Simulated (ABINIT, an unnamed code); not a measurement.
# Do two plane-wave codes agree on ZnSe (Stilleite)?, part 2 of 2

At matched settings, how closely do two programs agree for ZnSe (Stilleite)?

ABINIT 10.8.3 and the unnamed code; PBE and many-body steps on it, plane waves. Known limits of the many-body steps: not at the basis limit; no spin-orbit coupling; coarse k mesh.

So far. Step 3 (Screening, 4×4×4 mesh, 141 bands, screening to 176.9 eV): Local fields lower ε∞ by 7 %. On a Γ-centred mesh this coarse the value itself is usually too large, while a short band sum pulls it down. Step 4 (ABINIT, norm-conserving, Godby-Needs plasmon pole): The gap on the mesh goes from 1.29 eV to 2.01 eV, a correction of +0.72 eV.

### Step 6. ABINIT, norm-conserving, contour deformation

This step: G0W0 on PBE, plane waves, norm-conserving pseudopotentials.

run.abi reads:

```
acell 3*1.0 Angstrom
rprim 
  -0.000000000000 2.833800000000 2.833800000000
  2.833800000000 0.000000000000 2.833800000000
  2.833800000000 2.833800000000 -0.000000000000
ntypat 2
znucl 30 34
natom 2
typat 1 2
xred 
  0.000000000000 0.000000000000 0.000000000000
  0.250000000000 0.250000000000 0.250000000000
pp_dirpath "pseudos"
pseudos "Zn.upf, Se.upf"
ecut 48
ngkpt 4 4 4
nshiftk 1
shiftk 0 0 0
kptopt 1
chksymbreak 0
istwfk *1
occopt 1
irdwfk 1
optdriver 4
nband 141
gwcalctyp 2
ecutsigx 48
symsigma 1
nkptgw 1
kptgw 
  0.0000000000 0.0000000000 0.0000000000
bdgw 
  20 26
ecuteps 6.5
irdscr 1
indata_prefix "in"
outdata_prefix "out"
tmpdata_prefix "tmp"
```

The run is started by

```console
> OMP_NUM_THREADS=1 mpirun -n 4 abinit run.abi > log
```

Numbers of over 12 decimals in the logs are rounded to 6 here.

What it wrote:

```text
.Version 10.8.3 of ABINIT. v10.8.2 released Aug 2026.

 Symmetries : space group F-4 3 m (#216); Bravais cF (face-center cubic)
[... echo of the input left out ...]
== DATASET  1 ==================================================================
-   mpi_nproc: 4, omp_nthreads: 1 (-1 if OMP is not activated)

--- !DatasetInfo
iteration_state: {dtset: 1, }
dimensions: {natom: 2, nkpt: 8, mband: 141, nsppol: 1, nspinor: 1, nspden: 1, mpw: 4910, }
cutoff_energies: {ecut:  48.0, pawecutdg:  -1.0, }
electrons: {nelect:   4.40000000E+01, charge:   0.00000000E+00, occopt:   1.00000000E+00, tsmear:   1.00000000E-02, }

 SIGMA: Calculation of the GW corrections

 Based on a program developped by R.W. Godby, V. Olevano, G. Onida, and L. Reining.
 Incorporated in ABINIT by V. Olevano, G.-M. Rignanese, and M. Torrent.
.Using double precision arithmetic ; gwpc =  8

[... cell and pseudopotentials left out ...]
--------------------------------------------------------------------------------

 ==== K-mesh for the wavefunctions ====
 Number of points in the irreducible wedge :     8
[... list of points left out ...]
 Together with 24 symmetry operations and time-reversal symmetry
 yields    64 points in the full Brillouin Zone.

 ==== Q-mesh for screening function ====
 Number of points in the irreducible wedge :     8
[... list of points left out ...]
 Together with 24 symmetry operations and time-reversal symmetry
 yields    64 points in the full Brillouin Zone.

 vcoul_init : cutoff-mode = AUXILIARY_FUNCTION
 q-points for optical limit:   1
     1)      0.000010    0.000020    0.000030
 setmesh: FFT mesh size selected  =    48x   48x   48
          total number of points  =       110592

 Number of electrons calculated from density =   44.0000; Expected =   44.0000
[...]
number of symmetry operations                      24
 number of k-points in BZ                           64
 number of q-points in BZ                           64
 number of frequencies for dSigma/dE                 9
 frequency step for dSigma/dE [eV]                0.25
 number of omega for Sigma on real axis              0
 max omega for Sigma on real axis  [eV]           0.00
 zcut for avoiding poles [eV]                     0.10

 EPSILON^-1 parameters (SCR file):
 dimension of the eps^-1 matrix on file            259
 dimension of the eps^-1 matrix used               259
 number of plane-waves for wavefunctions          4909
 number of bands                                   141
 number of q-points in IBZ                           8
 number of frequencies                              24
 number of real frequencies                         16
 number of imag frequencies                          8

 matrix elements of self-energy operator (all in [eV])

 Perturbative Calculation

--- !SelfEnergy_ee
iteration_state: {dtset: 1, }
kpoint     : [   0.000,    0.000,    0.000, ]
spin       : 1
KS_gap     :    1.289
QP_gap     :    1.926
Delta_QP_KS:    0.638
data: !SigmaeeData |
     Band     E0 <VxcDFT>   SigX SigC(E0)      Z dSigC/dE  Sig(E)    E-E0       E
       20   4.164 -17.093 -19.827   2.029   0.766  -0.306 -17.633  -0.540   3.624
       20   0.000   0.000   0.000   0.040   0.000   0.000   0.030   0.030   0.030
       21   4.164 -17.093 -19.827   2.029   0.766  -0.306 -17.633  -0.540   3.624
[...]
26   9.979 -11.028  -6.246  -4.384   0.777  -0.287 -10.719   0.310  10.288
       26   0.000   0.000   0.000  -0.045   0.000   0.000  -0.035  -0.035  -0.035

== END DATASET(S) ==============================================================
================================================================================

 -outvars: echo values of variables after computation  --------
           etotal      0.0000000000E+00
            nband         141
             nkpt           8
          spgroup         216
 [... the other variables as echoed above ...]

 Calculation completed.
```

Numbers from this step:

| Quantity | Value |
| --- | --- |
| G0W0 gap on the points computed | 1.926 eV |
| starting gap on the mesh | 1.289 eV |
| k of the valence top | 0, 0, 0 |
| k of the conduction bottom | 0, 0, 0 |
| Z at the valence top | 0.766 |
| Z at the conduction bottom | 0.792 |
| least direct G0W0 gap on the computed points | 1.926 eV |

Against G0W0 in ABINIT (4×4×4 mesh, 141 bands, screening to 176.9 eV, Godby-Needs plasmon pole), the gap moves by −0.083 eV.

### Step 7. The unnamed code, norm-conserving, Godby-Needs plasmon pole

This step: unnamed code; G0W0 on PBE, plane waves, norm-conserving pseudopotentials.

G0W0 replaces the xc potential by the self-energy, built once from these orbitals. Only a window of levels is corrected, while the sums run over the empty bands that the input names.

input.yaml reads:

```yaml
crystal:
  lattice:
    - [0.0, 2.8338, 2.8338]
    - [2.8338, 0.0, 2.8338]
    - [2.8338, 2.8338, 0.0]
  atoms:
    - { symbol: Zn, position: [0.0, 0.0, 0.0] }
    - { symbol: Se, position: [0.25, 0.25, 0.25] }
kpoints:
  mp_grid: { grid: [4, 4, 4] }
hamiltonian:
  xc: pbe
  pseudopotentials: { kind: nc, accuracy: stringent }
scf:
  occupations: { method: fixed }
gw:
  n_empty_bands: 119
  ecut_chi: 176.87
  qp_bands: [v2, c2]
  qp_kpoints: [[0.0, 0.0, 0.0]]
  screening: { model: godby_needs }
  pair_densities: pseudo
  plasmon_pole_fit_frequency: 36.5103
basis:
  ecutwfc: 1306.15
```

The run is started by

```console
> dft run input.yaml --threads 4 --pin off --max-ram 14745MiB --backend cpu --events-out ev --progress --plain --runs-dir out
```

What it wrote:

```text
Warning: basis.ecutwfc = 1306.15 eV is below the records' recommended 1414.992085 eV, and the density's cutoff is lower with it unless basis.ecutrho_ratio is high enough to keep the records' density cutoff: compare with a run at a higher cutoff
Warning: basis.ecutrho_ratio 4 (ecutrho = 5224.6 eV, dense FFT grid 48×48×48): the grid does not resolve the core-correction charge of Se (measure 0.21 e/Å^2.5); warned from 0.08. The energy and each atom's force then go with where the atoms sit on the grid: [figures from the program's tests cut] If this deck is also warned that a cutoff or its ratio is below what is recommended, mend that before anything below. First try basis.xc_grid, which is 1 on this run (the dense grid itself), where it is not refused (2, then 3). Above 1 the core-correction charge is laid on the exchange–correlation grid, and this warning is never given, whether or not the level is enough: [rest of the remark cut]
Engine: dft, x86_64-unknown-linux-gnu
Pseudopotentials: kind: nc
Pseudopotential: Zn, nc, valence charge 20, recommended cutoff 1142.878222 eV (normal), Zn.nc.paw (PseudoDojo's, or run here from an input of PseudoDojo's; its table is named by hamiltonian.pseudopotentials.accuracy)
Pseudopotential: Se, nc, valence charge 24, recommended cutoff 1414.992085 eV (normal), Se.nc.paw (PseudoDojo's, or run here from an input of PseudoDojo's; its table is named by hamiltonian.pseudopotentials.accuracy)
Functional definition: PBE
  parameter kappa = 0.804
  parameter beta = 0.066725
  exchange = pbe_x(kappa = kappa, mu = beta*pi^2/3)
  correlation = pbe_c(beta = beta)
Crystal: 2 atoms, lattice volume = 45.513 Å³
Basis set: ecut = 1306.15 eV, 4909 PW (Γ)
Bands: 27, of which v1, the nominal top of the filled ones, is band 22 counted from 1 (21 counted from 0)
Symmetry: 24 space group operations
Space group: F-43m (ITA 216), of the structure as read, at distance tolerance 3.6e-5 Å
k-points: 8 of 64 (time reversal used)
Non-local potential: Zn, projectors of the file, l = 0: 2, l = 1: 2, l = 2: 2
Non-local potential: Se, projectors of the file, l = 0: 2, l = 1: 2, l = 2: 2
Initial density: superposition of atomic densities (chi_scale 0.1, normalization cell, long waves kept (reshape's long-wave potential 0.00 eV rms))
Initial wavefunctions: pseudopotential atomic-orbital guess
Functional: x = pbe(κ = 0.804, μ = 0.219515), c = pbe(β = 0.066725)
SCF iter   1: F=—  HF=-14896.218834 eV  |F-HF|=—  |Δ(HF+E_count)|=         —  Δρ=1.19e-1  dr2=5.08e0  ethr=3.10e-3  ⟨swp⟩=5.0  Hψ=791  notcnv=0  defer=20
preconditioner: auto → none  [insulator: Δε(μ)=0.728 eV  Ē_g=14.323 eV  n_scr=14 (ndim 8)  ℏωp=23.4 eV  f_vac=0.190  ε∞_Penn≈3.7]
SCF iter   2: F=—  HF=-14894.421399 eV  |F-HF|=—  |Δ(HF+E_count)|=    1.80e0  Δρ=4.18e-2  dr2=5.08e-1  ethr=3.10e-3  ⟨swp⟩=3.1  Hψ=485  notcnv=0  defer=19
SCF iter   3: F=—  HF=-14894.266334 eV  |F-HF|=—  |Δ(HF+E_count)|=   1.55e-1  Δρ=1.37e-2  dr2=3.38e-2  ethr=1.15e-3  ⟨swp⟩=3.0  Hψ=339  notcnv=0  defer=20
SCF iter   4: F=—  HF=-14894.260161 eV  |F-HF|=—  |Δ(HF+E_count)|=   6.17e-3  Δρ=4.58e-3  dr2=4.36e-3  ethr=7.67e-5  ⟨swp⟩=2.0  Hψ=364  notcnv=0  defer=20
SCF iter   5: F=—  HF=-14894.258696 eV  |F-HF|=—  |Δ(HF+E_count)|=   1.46e-3  Δρ=9.70e-4  dr2=1.27e-4  ethr=9.90e-6  ⟨swp⟩=2.9  Hψ=373  notcnv=0  defer=20
SCF iter   6: F=—  HF=-14894.258667 eV  |F-HF|=—  |Δ(HF+E_count)|=   2.93e-5  Δρ=1.72e-4  dr2=6.56e-6  ethr=2.89e-7  ⟨swp⟩=2.1  Hψ=363  notcnv=0  defer=20
SCF iter   7: F=—  HF=-14894.258666 eV  |F-HF|=—  |Δ(HF+E_count)|=   1.06e-6  Δρ=3.07e-5  dr2=1.76e-7  ethr=1.49e-8  ⟨swp⟩=2.0  Hψ=267  notcnv=0  defer=20
SCF iter   8: F=-14894.258666 eV  HF=-14894.258666 eV  |F-HF|=7.06e-10  |Δ(HF+E_count)|=   8.54e-8  Δρ=3.00e-6  dr2=1.43e-9  ethr=2.27e-10  ⟨swp⟩=10.4  Hψ=884  notcnv=0
SCF 1 converged in 8 iterations: F = -14894.258666 eV  dr2 = 1.43e-9
NSCF: frozen V_eff on 8 k-points
G₀W₀ screening: q 1/8
[... further progress lines ...]
NSCF: frozen V_eff on 1 k-points
SCF converged after 8 iterations
Free energy (F): -14894.258666 eV
Harris-Foulkes:  -14894.258666 eV  (|F-HF|=7.06e-10)
Internal energy: -14894.258666 eV  (E = F + TS)
E sigma→0 (E₀):  -14894.258666 eV
Fermi energy:    8.804509 eV
--- Per-component energies (eV) ---
  E_band       = -2205.704648
  E_kinetic    = 6495.239294
  E_local      = -15898.958044  (includes V_loc(G=0)·N_el)
  E_nonlocal   = -3668.018231
  E_hartree    = 6236.990114
  E_xc         = -1396.939542
  E_vxc        = -1607.950535  (∫ρ·V_xc dr)
  E_ewald      = -6662.572256
  E_smearing   = -0.000000  (= −TS)
  E_closure    = 0.000000  (closes the sum)
  Σ components = -14894.258666   (vs F -14894.258666, Δ=0.00e0)
--- Band table (eV; the first three rows and the last of 8) ---
  k-point 0: bands = [... 18 lower, 2.5997, 8.8045, 8.8045, 8.8045, 10.0824, 14.5993, 14.5993, 14.5993, ... 1 higher]
  k-point 1: bands = [... 18 lower, 2.6000, 5.7515, 8.3271, 8.3271, 11.5418, 15.2321, 15.2321, 15.3667, ... 1 higher]
  k-point 2: bands = [... 18 lower, 2.7611, 3.5711, 7.9356, 7.9356, 11.3363, 15.1794, 15.1794, 17.3726, ... 1 higher]
  k-point 7: bands = [... 18 lower, 2.9026, 4.1105, 6.0382, 6.1396, 14.2795, 14.3505, 15.7602, 16.5131, ... 1 higher]
--- G₀W₀: ω_p = 36.5103 eV, 64 q-points, 119 empty bands' worth ---
  eigenvalues of the whole cell's RPA ε∞ on this k-mesh (on a slab, of 1 + 4πα/V) = 13.6214, 13.6214, 13.6214; static W/v taken at q = 0 is 0.073414
  GN-PPA: 1386638/3801253 pairs with Re ω̃² < 0 across q-mesh
  bands read: the sum over 141 bands ends inside a degenerate multiplet in 1 slot, whose members it reads at an even weight; the widest, k=0: bands 141 to 143 (counted from 1) at 1/3 each
    ik  band        ε_KS         Σx   Σc(E_QP)       V_xc       Z   E_QP_lin       E_QP  E_QP is
     0    21      8.8045   -19.9442     2.2013   -17.0676  0.7979     8.1267     8.1292  root
     0    22      8.8045   -19.9442     2.2013   -17.0676  0.7979     8.1267     8.1292  root
     0    23     10.0824    -8.8388    -3.9235   -12.8020  0.8163    10.1222    10.1221  root
     0    24     14.5993    -6.2628    -4.5053   -11.0318  0.8165    14.8625    14.8630  root
```

Run time: 23 s. Hardware: 4 threads; peak memory 0.93 GiB.

Numbers from this step:

- G0W0 gap on the points computed: 1.993 eV
- starting gap on the mesh: 1.278 eV
- Z at the valence top: 0.7979
- Z at the conduction bottom: 0.8163
- k of the valence top: 0, 0, 0
- k of the conduction bottom: 0, 0, 0
- gap by the linearised equation: 1.995 eV

Against G0W0 in ABINIT (4×4×4 mesh, 141 bands, screening to 176.9 eV, Godby-Needs plasmon pole), the gap moves by −0.016 eV.

### Step 8. The unnamed code, PAW, contour deformation

This step: G0W0 on PBE, plane waves, PAW.

input.yaml, the sections that differ from step 7:

```yaml
hamiltonian:
  xc: pbe
gw:
  n_empty_bands: 119
  ecut_chi: 176.87
  qp_bands: [v2, c2]
  qp_kpoints: [[0.0, 0.0, 0.0]]
  screening: { model: contour_deformation }
# crystal, kpoints, scf: as in step 7
# basis: removed
```

What it wrote:

```text
[...]
Crystal: 2 atoms, lattice volume = 45.513 Å³
Basis set: ecut = 420 eV, 893 PW (Γ)
Bands: 18, of which v1, the nominal top of the filled ones, is band 14 counted from 1 (13 counted from 0)
Symmetry: 24 space group operations
[...]
k-points: 8 of 64 (time reversal used)
[...]
SCF iter   1: F=—  HF=-8789.459623 eV  |F-HF|=—  |Δ(HF+E_count)|=         —  Δρ=7.17e-4  dr2=2.90e-4  ethr=1.77e-3  ⟨swp⟩=5.0  Hψ=660  notcnv=0  defer=11
[...]
SCF iter   6: F=-8789.459603 eV  HF=-8789.459603 eV  |F-HF|=2.16e-9  |Δ(HF+E_count)|=   8.85e-8  Δρ=4.18e-6  dr2=3.69e-9  ethr=3.57e-10  ⟨swp⟩=5.5  Hψ=568  notcnv=0
SCF 1 converged in 6 iterations: F = -8789.459603 eV  dr2 = 3.69e-9
[...]
NSCF: frozen V_eff on 8 k-points
G₀W₀ screening: q 1/8
[... further progress lines ...]
[...]
SCF converged after 6 iterations
Free energy (F): -8789.459603 eV
[...]
Internal energy: -8789.459603 eV  (E = F + TS)
E sigma→0 (E₀):  -8789.459603 eV
Fermi energy:    6.808588 eV
[...]
--- Band table (eV; the first three rows and the last of 8) ---
  k-point 0: bands = [... 10 lower, 0.6084, 6.8086, 6.8086, 6.8086, 8.0842, 12.5971, 12.5971, 12.5971]
  k-point 1: bands = [... 10 lower, 0.6085, 3.7543, 6.3303, 6.3303, 9.5424, 13.2301, 13.2301, 13.3651]
  k-point 2: bands = [... 10 lower, 0.7680, 1.5709, 5.9382, 5.9382, 9.3373, 13.1782, 13.1782, 15.3694]
  k-point 7: bands = [... 10 lower, 0.9097, 2.1114, 4.0402, 4.1395, 12.2794, 12.3501, 13.7585, 14.5115]
--- G₀W₀: contour deformation, 7 samples at zero and on the imaginary axis and 2 off it, 64 q-points, 119 empty bands' worth ---
[...]
0    13      6.8086   -21.9523     2.3932   -18.8521  0.7514     6.0807     6.1016  root
     0    14      6.8086   -21.9523     2.3932   -18.8521  0.7514     6.0807     6.1016  root
     0    15      8.0842    -9.4842    -4.0203   -13.7998  0.7766     8.3821     8.3796  root
     0    16     12.5971    -6.9156    -4.4828   -11.6469  0.7615    12.8478    12.8456  root
```

The job ended after 15 s (4 threads; peak memory 0.54 GiB; 46 s of CPU time).

This step gave:

- G0W0 gap on the points computed: 2.278 eV
- starting gap on the mesh: 1.276 eV
- Z at the valence top: 0.7514
- Z at the conduction bottom: 0.7766
- k of the valence top: 0, 0, 0
- k of the conduction bottom: 0, 0, 0
- gap by the linearised equation: 2.301 eV

Against G0W0 in ABINIT (4×4×4 mesh, 141 bands, screening to 176.9 eV, contour deformation), the gap moves by +0.352 eV.

### Step 9. The unnamed code, norm-conserving, contour deformation

This step: G0W0 on PBE, plane waves, norm-conserving pseudopotentials.

input.yaml, as its differences from that of step 8:

```diff
@@ -12,2 +12,3 @@
   xc: pbe
+  pseudopotentials: { kind: nc, accuracy: stringent }
 scf:
@@ -20 +21,4 @@
   screening: { model: contour_deformation }
+  pair_densities: pseudo
+basis:
+  ecutwfc: 1306.15
```

What it wrote:

```text
[...]
Crystal: 2 atoms, lattice volume = 45.513 Å³
Basis set: ecut = 1306.15 eV, 4909 PW (Γ)
Bands: 27, of which v1, the nominal top of the filled ones, is band 22 counted from 1 (21 counted from 0)
Symmetry: 24 space group operations
[...]
k-points: 8 of 64 (time reversal used)
[...]
k-point 7: bands = [... 18 lower, 2.9026, 4.1105, 6.0382, 6.1396, 14.2795, 14.3505, 15.7602, 16.5131, ... 1 higher]
[...]
0    21      8.8045   -19.9442     2.2579   -17.0676  0.7541     8.1712     8.1859  root
     0    22      8.8045   -19.9442     2.2579   -17.0676  0.7541     8.1712     8.1859  root
     0    23     10.0824    -8.8388    -3.9018   -12.8020  0.7769    10.1439    10.1437  root
     0    24     14.5993    -6.2628    -4.4879   -11.0318  0.7620    14.8831    14.8803  root
[key lines of the parts left out:]
SCF converged after 8 iterations
Free energy (F): -14894.258666 eV
Fermi energy:    8.804509 eV
```

Wall time 34 s (4 threads); peak memory 0.95 GiB; 2 min of CPU time.

This step gave:

- G0W0 gap on the points computed: 1.958 eV
- starting gap on the mesh: 1.278 eV
- k of the valence top: 0, 0, 0
- k of the conduction bottom: 0, 0, 0
- gap by the linearised equation: 1.973 eV

Against G0W0 in ABINIT (4×4×4 mesh, 141 bands, screening to 176.9 eV, contour deformation), the gap moves by +0.032 eV.

### Step 10. The runs together

Times are wall times on the hardware named with each run. The host was busy with other work, so they are no guide to cost. A run's time includes the screening step that it read.

```csv
run,mesh,bands,screening cutoff (eV),DFT gap (eV),gap on the mesh (eV),direct (eV),ε∞ used,time
"ABINIT, norm-conserving, Godby-Needs plasmon pole",4×4×4,141,176.9,1.289,2.009,2.009,13.53,-
"ABINIT, norm-conserving, contour deformation",4×4×4,141,176.9,1.289,1.926,1.926,13.21,-
"unnamed code, norm-conserving, Godby-Needs plasmon pole",4×4×4,141,176.87,1.278,1.993,-,13.62,23 s
"unnamed code, PAW, contour deformation",4×4×4,133,176.87,1.276,2.278,-,13.62,15 s
"unnamed code, norm-conserving, contour deformation",4×4×4,141,176.87,1.278,1.958,-,13.62,34 s
```

### Step 11. Outcome

* ABINIT, norm-conserving, Godby-Needs plasmon pole: 2.009 eV
* ABINIT, norm-conserving, contour deformation: 1.926 eV
* the unnamed code, norm-conserving, Godby-Needs plasmon pole: 1.993 eV
* the unnamed code, PAW, contour deformation: 2.278 eV
* the unnamed code, norm-conserving, contour deformation: 1.958 eV
* known limits: not at the basis limit; no spin-orbit coupling; coarse k mesh

What this shows: unnamed code, norm-conserving, Godby-Needs plasmon pole lies −0.016 eV from ABINIT, norm-conserving, Godby-Needs plasmon pole; the starts differ by −0.011 eV and the shifts by −0.005 eV. The unnamed code, PAW, contour deformation lies +0.352 eV from ABINIT, norm-conserving, contour deformation; the starts differ by −0.013 eV and the shifts by +0.365 eV. The unnamed code solves the quasiparticle equation for its root while ABINIT linearises it; linearised, the unnamed code gives 2.301 eV, +0.375 eV from ABINIT. The unnamed code, norm-conserving, contour deformation lies +0.032 eV from ABINIT, norm-conserving, contour deformation; the starts differ by −0.011 eV and the shifts by +0.043 eV. The unnamed code solves the quasiparticle equation for its root while ABINIT linearises it; linearised, the unnamed code gives 1.973 eV, +0.047 eV from ABINIT. Rows with PAW differ in potentials and in the treatment of core-valence exchange; only pairs with norm-conserving files and the same frequency model test the programs themselves. The unnamed code builds its density on the GW mesh itself and its time holds the whole chain; ABINIT read a density from a denser mesh. Bands and cutoff are finite, so the gap is not at the basis limit. The miss can reach some tenths of an eV and take either sign; the mesh is an error of its own. In the G0W0 runs levels were corrected at 1 k point alone, so a gap called «on the mesh» is the least over those, and an edge elsewhere would be missed. The 4×4×4 mesh is coarse for this cell (its supercell is 16 Å along the shortest edge). The RPA ε∞ on it, from the PBE start, is 13.62; such meshes misread the long-range screening, most where the gap is narrow. The many-body steps are scalar-relativistic: spin-orbit coupling is not in them.

[Paths, hosts, dates, memory and timing lines, banners, echoed tables and standing remarks are left out of the program output.]

[Logs are printed without paths, hosts, clocks, repeated set-up lines and the standing remarks that a program may print on its own settings, such as how far it seeks lower states.]

[Runs of the session that timed out or met a known fault of the program may be left out.]

[Hosts, paths, dates, database ids (printed as entryN), source tags and the programs' standing remarks are cut or masked in the printed files.]

[G0W0 gaps are taken among the corrected bands and points alone; a level outside them can change the order at an edge.]

[Where the unnamed code stands beside ABINIT at settings called matched, ABINIT's density can come from a denser mesh and the files from another edition; pairs whose starting gaps differed by over 0.03 eV were left out, so agreement reads better than it is.]
